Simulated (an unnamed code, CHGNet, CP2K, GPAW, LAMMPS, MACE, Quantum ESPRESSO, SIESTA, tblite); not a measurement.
# Running glassy 25SiO2-50B2O3-12CaO-12Na2O (mol %) (62 atoms) with GPAW

Aim: run glassy 25SiO2-50B2O3-12CaO-12Na2O (mol %) (62 atoms) in GPAW and see how near its forces come to a plane-wave reference.

Program: GPAW 26.7.0. Level of theory: the method is named at each step. Results are calculated unless marked as measured.

### 1. Starting point

The cell holds 62 atoms: 4 Si, 16 B, 2 Ca, 4 Na and 36 O. Its edges and angles: a = 8.940 Å, b = 8.940 Å, c = 8.940 Å, α = 90.0°, β = 90.0°, γ = 90.0°. 62 atoms (4 Si, 16 B, 2 Ca, 4 Na, 36 O) placed at random at 2.2 g/cm³, melted at 3000 K for 20 ps at fixed volume with the Buckingham and Coulomb pair potential of Guillot and Sator (Geochim. Cosmochim. Acta 71, 1249 (2007)) with the boron terms of Wang et al. (J. Non-Cryst. Solids 498, 294 (2018)). Quenched from 3000 K to 300 K at 20 K/ps and fixed volume, held 10 ps at zero pressure.

The yardstick, on the same geometry:

* method: Kohn-Sham DFT, PBE, PAW, plane waves (unnamed code); cutoff 420 eV, Γ point, fermi-dirac smearing of 0.05 eV; PAW set soft_2
* r.m.s. force component: 1.039 eV/Å
* longest force: 4.031 eV/Å
* pressure: -0.6631 GPa
* gap (highest filled to lowest empty level): 3.77 eV
* SCF cycles: 9
* time: 6.1 s on 4 threads of Arm Neoverse V1, shared host
* CPU time: 22 s

### 2. PBE, LCAO dzp, h 0.18 Å

Method: Kohn-Sham DFT, PBE, PAW, atomic orbitals (dzp).

Contents of run.py:

```python
import numpy as np
from ase.io import read
from gpaw import GPAW, FermiDirac

atoms = read("structure.xyz")
atoms.calc = GPAW(
    mode="lcao",
    basis="dzp",
    h=0.18,
    xc="PBE",
    kpts={"size": (1, 1, 1), "gamma": True},
    occupations=FermiDirac(0.05),
    maxiter=200,
    symmetry={"point_group": False},
    txt="gpaw.txt",
)
energy = atoms.get_potential_energy(force_consistent=True)
forces = atoms.get_forces()
print(f"energy {energy:.6f} eV")
print("forces (eV/A)")
for i, (a, f) in enumerate(zip(atoms, forces)):
    print(f"{i:4d} {a.symbol:2s} {f[0]:10.5f} {f[1]:10.5f} {f[2]:10.5f}")
print(f"Fermi level {atoms.calc.get_fermi_level():.4f} eV")
for k in range(len(atoms.calc.get_ibz_k_points())):
    for s in range(atoms.calc.get_number_of_spins()):
        e = atoms.calc.get_eigenvalues(kpt=k, spin=s)
        n = np.searchsorted(e, atoms.calc.get_fermi_level())
        print(f"k {k} spin {s} levels about the Fermi level:", np.round(e[max(n - 6, 0):n], 4).tolist(), "|", np.round(e[n:n + 6], 4).tolist())
```

Contents of structure.xyz:

```xyz
62
Lattice="8.94046 0.00000 0.00000 0.00000 8.94046 0.00000 0.00000 0.00000 8.94046" Properties=species:S:1:pos:R:3 pbc="T T T"
Si 4.01874 4.11690 4.74765
Si 8.77122 8.30712 6.68344
Si 1.09521 4.06344 0.86070
Si 5.53790 2.66551 8.16488
B 3.86737 6.27513 2.92138
B 6.10705 6.11599 1.40937
B 8.74359 5.40540 5.61005
B 0.28744 2.43467 3.23305
B 8.32768 6.20772 2.91039
B 4.05700 1.92139 2.95294
B 5.29114 8.56773 3.90573
B 3.19925 2.24280 0.66901
B 7.77489 0.35869 4.07166
B 8.35593 2.31245 8.86438
B 1.47035 7.01075 1.52033
B 1.52041 3.44056 5.38672
B 1.38166 0.39910 8.69656
B 6.13593 5.09964 6.56605
B 5.00505 0.56262 6.59332
B 6.12940 7.54485 7.92849
Ca 4.00622 8.53635 0.99516
Ca 8.08092 5.68542 8.31347
Na 2.21840 7.32161 4.83992
Na 3.91002 5.51725 8.40680
Na 7.52447 8.71194 1.16539
Na 6.70400 3.89545 3.81704
O 4.88963 5.66396 1.99283
O 8.29344 0.17720 5.32798
O 5.05807 1.89305 6.83123
O 5.91581 6.46494 7.01361
O 0.28279 1.28313 0.22691
O 4.75194 0.70683 3.03618
O 5.13138 0.02244 5.31761
O 0.99722 2.63261 4.41382
O 4.55481 7.38196 3.59317
O 2.90404 3.38155 5.66396
O 0.06035 6.76158 6.15792
O 2.76153 6.88192 2.12184
O 3.29080 5.30151 3.83331
O 4.52495 3.01392 3.65146
O 7.50811 4.87443 6.20209
O 7.54316 8.06698 7.74047
O 1.42359 8.07198 0.55252
O 6.99904 2.06507 8.58141
O 1.05336 5.70026 0.89601
O 8.89316 3.58933 8.72571
O 2.93596 1.95698 2.09484
O 2.63171 1.06910 8.90988
O 2.49260 3.44798 0.33437
O 5.27603 4.71806 5.51492
O 0.34287 7.13914 2.55921
O 5.96651 6.95255 0.32874
O 8.25142 1.40052 3.28097
O 7.34021 5.85564 1.97110
O 0.87411 4.53317 5.95166
O 6.77150 8.44319 3.60578
[... 2 atom lines left out ...]
O 5.77303 4.21614 7.79259
O 1.16047 0.06196 7.29184
O 5.23562 8.62450 7.66600
O 0.44363 3.35088 2.17951
```

Command:

```sh
$ OMP_NUM_THREADS=1 python run.py > output.txt
```

Log:

```text
energy -441.990273 eV
forces (eV/A)
   0 Si   -1.46493    0.82119   -1.18009
   1 Si   -1.24786   -0.47674   -1.33054
   2 Si    1.88802   -0.62213    1.27442
   3 Si    0.72456   -0.05831   -0.02588
   4 B     0.56838    0.75605    0.19849
   5 B    -2.99482   -0.25213    2.89279
   6 B    -1.75596    0.60612   -1.46949
   7 B     0.77496    0.35697    1.07951
   8 B     2.42882    0.21725    2.45140
   9 B    -0.47592   -1.12991   -0.45641
  10 B    -0.12586    0.15876    1.09774
  11 B    -2.26723   -0.85252    0.72624
  12 B    -0.69014   -1.08161    0.95302
  13 B     0.16995   -1.89915   -0.99064
  14 B    -1.06830    0.23065    0.77991
  15 B     0.33806    2.04618   -0.64930
  16 B     0.17236    0.33887    1.22601
  17 B     0.34438    0.74101    0.45771
  18 B     2.02140   -2.36977   -2.55486
  19 B     0.83683   -0.45405   -3.89339
  20 Ca   -0.78505    0.54749    0.59842
  21 Ca    0.07659    0.37994   -0.67492
  22 Na    0.02882   -0.14040   -0.36953
  23 Na   -0.14468   -0.49980    0.18409
[...]
54 O     1.14286   -0.91996    0.29766
  55 O     0.52957    0.49407   -0.77658
  56 O    -1.17339   -0.15574   -1.79052
  57 O     0.61610   -0.11072    0.22452
  58 O     0.02619    1.64597    0.77062
  59 O     0.18392   -0.17061   -0.92915
  60 O    -1.64529    0.28463    2.42314
  61 O    -1.10137   -1.24824    2.27322
Fermi level 4.0183 eV
k 0 spin 0 levels about the Fermi level: [1.9727, 2.0898, 2.1355, 2.2659, 2.3659, 2.5855] | [6.289, 6.6914, 7.2041, 7.4511, 7.6897, 7.8488]
```

gpaw.txt:

```text
Input parameters:
  mode=LCAO(),
  basis={'default': 'dzp'},
  h=0.18,
  kpts=MonkhorstPack(size=(1, 1, 1), gamma=True),
  maxiter=200,
  occupations=Occupations(name='fermi-dirac', width=0.05, fixmagmom=False),
  symmetry=Symmetry(point_group=False),
  xc=XC(name='PBE')
Unit cell  # Å
| periodic |        x |        y |        z |  lengths |    angles |
|----------|----------|----------|----------|----------|-----------|
|      yes | 8.940460 | 0.000000 | 0.000000 | 8.940460 | 90.000000 |
|      yes | 0.000000 | 8.940460 | 0.000000 | 8.940460 | 90.000000 |
|      yes | 0.000000 | 0.000000 | 8.940460 | 8.940460 | 90.000000 |
Number of symmetries: 1
Symmetry operations  # r_c * U_cc + t_c -> r_c
|   | kind |            matrix            |
|---|------|------------------------------|
| 0 |  E   |  1, 0, 0,  0, 1, 0,  0, 0, 1 |
BZ-sampling:
  Number of BZ points: 1
  Number of IBZ points: 1
  Monkhorst-Pack size: [1, 1, 1]
  Monkhorst-Pack shift: [0, 0, 0]
[... lines left out ...]
Reference energy: -170424.073373  # eV
eigensolver:
density mixing:
  MSR1-Mixer
occupation numbers:
  Fermi-Dirac:
    width: 0.0500  # eV
FastPoissonSolver using
    Stencil: 6*3+1=19 point O(h^6) finite-difference Laplacian
xc functional:
  name: PBE with 2 nearest neighbor stencil
interpolation: tri-quintic # 5. degree polynomial
convergence criteria:
- Maximum [total energy] change in last 3 cyles: 0.0005 eV / valence electron
- Maximum integral of absolute [dens]ity change: 0.0001 electrons / valence electron
- Maximum integral of absolute [eigenst]ate change: 4e-08 eV^2 / valence electron
maximum number of iterations: 200
SCF iterations
|iter     |      energy | eigst |  dens |
|---------|-------------|-------|-------|
|iter:   1| -465.179379 |      c|       |
|iter:   2| -459.245940 |      c| -0.90 |
|iter:   3| -441.665402 |      c| -0.94 |
|iter:   4| -441.900844 |      c| -1.56 |
|iter:   5| -442.000761 |      c| -1.86 |
|iter:   6| -441.990570c|      c| -2.59 |
|iter:   7| -441.990305c|      c| -3.17 |
|iter:   8| -441.990278c|      c| -3.63 |
|iter:   9| -441.990273c|      c| -4.14c|
Converged in 9 steps
Energy contributions relative to reference atoms: (reference = -170424.073373)
Energy contributions:
  Kinetic:         419.349938
  Coulomb:        -393.309598
  Zero:              8.925267
  External:          0.000000
  Xc:             -476.955880
  Entropy:          -0.000000
  Spinorbit:         0.000000
  ----------------------------
  Free energy:    -441.990273
  Extrapolated:   -441.990273
dipole moment: (14.726240, -28.478149, 31.390747)  # |e|*Ang
Fermi level: 4.018
Eigenvalues  # (at kpt = [0.000, 0.000, 0.000])
| band index |      eig [eV] | occ [0-2] |
|------------|---------------|-----------|
|          0 |       -37.178 |     2.000 |
|        ... |               |           |
|        156 |         1.830 |     2.000 |
|        157 |         1.928 |     2.000 |
[...]
|        171 |         8.047 |     0.000 |
|        ... |               |           |
|        200 |        11.437 |     0.000 |
Gap: 3.704 eV
Transition (v -> c):
  (s=0, k=0, n=163, [0.00, 0.00, 0.00]) -> (s=0, k=0, n=164, [0.00, 0.00, 0.00])
No difference between direct/indirect transitions
```

Banners, paths, timers and routine set-up lines are dropped from the logs unmarked, and long logs keep their key lines alone; longer cuts are marked.

Numbers from this run, and their distance from the reference:

```yaml
r_m_s_force_component: 1.109 eV/Å
r_m_s_difference_of_force_components: 221.8 meV/Å
longest_difference_of_force_vectors: 857.8 meV/Å
force_difference_over_r_m_s_force: 21.34 %
slope_of_forces_against_the_reference_s: 1.047
correlation_of_force_components: 0.9808
spacing_of_highest_filled_and_lowest_empty_level: 3.704 eV
gap_difference: -0.0662 eV
```

Length of the force difference by element (eV/Å):

```csv
element,atoms,mean,most
B,16,0.14,0.21
Ca,2,0.072,0.075
Na,4,0.018,0.032
O,36,0.44,0.86
Si,4,0.23,0.34
```

Levels nearest the highest filled one (eV from it): -0.61, -0.50, -0.45, -0.32, -0.22, 0.00, 3.70, 4.11, 4.62, 4.87, 5.10, 5.26.

A closer look about B6, which bears the longest force: 11 atoms, nearest first, numbered in the order of the input, with positions taken from that point.

```csv
atom,x,y,z,distance (Å),bonds,Fx,Fy,Fz (eV/Å)
B6,0.00,0.00,0.00,0.00,3,-2.99,-0.25,2.89
O52,-0.14,0.84,-1.08,1.37,6,-0.03,1.13,0.98
O54,1.23,-0.26,0.56,1.38,4,-0.46,-1.02,-0.86
O27,-1.22,-0.45,0.58,1.42,3,1.92,-0.49,-1.40
B9,2.22,0.09,1.50,2.68,3,2.43,0.22,2.45
B5,-2.24,0.16,1.51,2.71,4,0.57,0.76,0.20
B20,0.02,1.43,-2.42,2.81,4,0.84,-0.45,-3.89
Ca22,1.97,-0.43,-2.04,2.87,9,0.08,0.38,-0.67
O35,-1.55,1.27,2.18,2.96,4,-0.27,-0.30,0.34
Na25,1.42,2.60,-0.24,2.97,7,0.73,0.50,0.31
Na24,-2.20,-0.60,-1.94,2.99,5,-0.14,-0.50,0.18
```

Atoms are counted from 1 here, from 0 in the log.

Forces lie 21 % from the reference's.

The forces add up to 0.80 eV/Å instead of zero, usually a sign of too coarse a grid.

### 3. PBE, LCAO dzp, h 0.25 Å

Method: Kohn-Sham DFT, PBE, PAW, atomic orbitals (dzp).

Changes to run.py since step 2:

```diff
@@ -8,3 +8,3 @@
     basis="dzp",
-    h=0.18,
+    h=0.25,
     xc="PBE",
```

structure.xyz is that of step 2.

Log:

```text
energy -421.837128 eV
forces (eV/A)
   0 Si   -1.47431    0.83546   -1.17104
   1 Si   -1.24136   -0.48798   -1.32219
   2 Si    1.88999   -0.58785    1.28467
   3 Si    0.72457   -0.04851   -0.02367
   4 B     0.57542    0.75734    0.18472
   5 B    -2.99538   -0.21473    2.90403
   6 B    -1.77404    0.60725   -1.41671
   7 B     0.75286    0.35165    1.07598
   8 B     2.42550    0.26677    2.42281
   9 B    -0.55861   -1.12919   -0.47648
  10 B    -0.15785    0.15441    1.10637
  11 B    -2.26170   -0.83774    0.75072
[...]
57 O     0.94434   -0.10268   -0.26790
  58 O    -0.70093    1.70090    0.27271
  59 O     0.81462   -0.92464   -1.45063
  60 O    -1.87656    0.95821    2.89827
  61 O    -0.28131   -1.30441    2.87561
Fermi level 4.0458 eV
k 0 spin 0 levels about the Fermi level: [1.9841, 2.1051, 2.1466, 2.2777, 2.375, 2.5932] | [6.2926, 6.701, 7.2176, 7.4575, 7.701, 7.8591]
```

gpaw.txt:

```text
Input parameters:
  mode=LCAO(),
  basis={'default': 'dzp'},
  h=0.25,
  kpts=MonkhorstPack(size=(1, 1, 1), gamma=True),
  maxiter=200,
  occupations=Occupations(name='fermi-dirac', width=0.05, fixmagmom=False),
  symmetry=Symmetry(point_group=False),
  xc=XC(name='PBE')
[... lines left out ...]
  Fermi-Dirac:
[... lines left out ...]
convergence criteria:
- Maximum [total energy] change in last 3 cyles: 0.0005 eV / valence electron
[... lines left out ...]
Converged in 9 steps
[... lines left out ...]
  Free energy:    -421.837128
[... lines left out ...]
Fermi level: 4.046
[... lines left out ...]
|          0 |       -37.173 |     2.000 |
|        ... |               |           |
|        156 |         1.844 |     2.000 |
|        157 |         1.940 |     2.000 |
[...]
|        171 |         8.057 |     0.000 |
|        ... |               |           |
|        200 |        11.446 |     0.000 |
Gap: 3.699 eV
Transition (v -> c):
  (s=0, k=0, n=163, [0.00, 0.00, 0.00]) -> (s=0, k=0, n=164, [0.00, 0.00, 0.00])
No difference between direct/indirect transitions
```

Against the reference:

- r.m.s. force component: 1.201 eV/Å
- r.m.s. difference of force components: 462.9 meV/Å
- longest difference of force vectors: 1533 meV/Å
- force difference over r.m.s. force: 44.53 %
- slope of forces against the reference's: 1.068
- correlation of force components: 0.9248
- gap (highest filled to lowest empty level): 3.699 eV
- gap difference: -0.0703 eV
- energy less the same-level run's: 325.1 meV/atom
- r.m.s. force difference from the same-level run: 396.5 meV/Å

This is a coarse setting, run to see what it loses.

Against the first run (21 %), the force difference from the reference is 45 %: the grid matters here.

The difference per atom is largest on O (0.99 eV/Å on average, against 0.23 on Si). The forces add up to 6.1 eV/Å instead of zero, usually a sign of too coarse a grid.

### 4. PBE, LCAO dzp, h 0.18 Å, other mixer settings

Method: Kohn-Sham DFT, PBE, PAW, atomic orbitals (dzp).

Changes to run.py since step 3:

```diff
@@ -2,3 +2,3 @@
 from ase.io import read
-from gpaw import GPAW, FermiDirac
+from gpaw import GPAW, FermiDirac, Mixer
 
@@ -8,3 +8,3 @@
     basis="dzp",
-    h=0.25,
+    h=0.18,
     xc="PBE",
@@ -12,2 +12,3 @@
     occupations=FermiDirac(0.05),
+    mixer=Mixer(0.1, 5, 50),
     maxiter=200,
```

structure.xyz is that of step 3.

Log:

```text
energy -441.990274 eV
forces (eV/A)
   0 Si   -1.46522    0.82097   -1.17939
   1 Si   -1.24849   -0.47628   -1.33075
   2 Si    1.88829   -0.62238    1.27482
   3 Si    0.72428   -0.05905   -0.02639
   4 B     0.56850    0.75573    0.19782
   5 B    -2.99397   -0.25180    2.89242
   6 B    -1.75559    0.60700   -1.46985
   7 B     0.77531    0.35614    1.07853
   8 B     2.42638    0.21715    2.45093
   9 B    -0.47591   -1.12977   -0.45560
  10 B    -0.12569    0.15905    1.09784
  11 B    -2.26703   -0.85219    0.72572
  12 B    -0.68902   -1.08102    0.95299
  13 B     0.16932   -1.89806   -0.99105
  14 B    -1.06909    0.22978    0.78002
  15 B     0.33795    2.04422   -0.64816
  16 B     0.17193    0.33884    1.22603
  17 B     0.34340    0.74049    0.45725
  18 B     2.01982   -2.37023   -2.55374
  19 B     0.83685   -0.45305   -3.89191
  20 Ca   -0.78598    0.54733    0.59858
  21 Ca    0.07676    0.38086   -0.67660
  22 Na    0.02879   -0.14027   -0.36941
  23 Na   -0.14495   -0.49952    0.18386
[...]
54 O     1.14079   -0.91994    0.29693
  55 O     0.52777    0.49452   -0.77539
  56 O    -1.17310   -0.15443   -1.78854
  57 O     0.61312   -0.11169    0.22459
  58 O     0.02764    1.64720    0.76812
  59 O     0.18502   -0.16977   -0.92631
  60 O    -1.64500    0.28430    2.42192
  61 O    -1.10100   -1.24972    2.27436
Fermi level 4.0183 eV
k 0 spin 0 levels about the Fermi level: [1.9728, 2.09, 2.1357, 2.2661, 2.3661, 2.5855] | [6.2888, 6.691, 7.204, 7.4509, 7.6893, 7.8484]
```

gpaw.txt:

```text
Input parameters:
  mode=LCAO(),
  basis={'default': 'dzp'},
  h=0.18,
  kpts=MonkhorstPack(size=(1, 1, 1), gamma=True),
  maxiter=200,
  mixer=Pulay(name='pulay', nmaxold=5, beta=0.1, weight=50, sigma=0.015, g_ss=None),
  occupations=Occupations(name='fermi-dirac', width=0.05, fixmagmom=False),
  symmetry=Symmetry(point_group=False),
  xc=XC(name='PBE')
Unit cell  # Å
[... lines left out ...]
  Fermi-Dirac:
[... lines left out ...]
convergence criteria:
- Maximum [total energy] change in last 3 cyles: 0.0005 eV / valence electron
[... lines left out ...]
Converged in 13 steps
[... lines left out ...]
  Free energy:    -441.990274
  Extrapolated:   -441.990274
dipole moment: (14.727080, -28.478471, 31.390459)  # |e|*Ang
Fermi level: 4.018
Eigenvalues  # (at kpt = [0.000, 0.000, 0.000])
| band index |      eig [eV] | occ [0-2] |
|------------|---------------|-----------|
|          0 |       -37.179 |     2.000 |
|        ... |               |           |
|        156 |         1.831 |     2.000 |
|        157 |         1.928 |     2.000 |
[...]
|        171 |         8.047 |     0.000 |
|        ... |               |           |
|        200 |        11.437 |     0.000 |
Gap: 3.703 eV
Transition (v -> c):
  (s=0, k=0, n=163, [0.00, 0.00, 0.00]) -> (s=0, k=0, n=164, [0.00, 0.00, 0.00])
No difference between direct/indirect transitions
```

Numbers from this run, and their distance from the reference:

| Quantity | Value |
| --- | --- |
| r.m.s. force component | 1.109 eV/Å |
| r.m.s. difference of force components | 221.8 meV/Å |
| longest difference of force vectors | 859 meV/Å |
| force difference over r.m.s. force | 21.34 % |
| slope of forces against the reference's | 1.046 |
| correlation of force components | 0.9807 |
| gap (highest filled to lowest empty level) | 3.703 eV |
| gap difference | -0.0664 eV |
| energy less the same-level run's | 0 meV/atom |
| r.m.s. force difference from the same-level run | 1.079 meV/Å |

Against the first run (21 %), the force difference from the reference is 21 % (13 SCF steps against 9): another solver or mixer reaches the same state.

The forces add up to 0.80 eV/Å instead of zero, usually a sign of too coarse a grid.

[end of part 1 of 2]

[Also dropped from logs without a mark: logging warnings of Python, and SIESTA's first energy breakdown and zero terms.]

[Logs are printed without paths, hosts, clocks, repeated set-up lines and the standing remarks that a program may print on its own settings, such as how far it seeks lower states.]

[Hosts, paths, dates, database ids (printed as entryN), source tags and the programs' standing remarks are cut or masked in the printed files.]

[This study's Quantum ESPRESSO runs used version 7.5.]
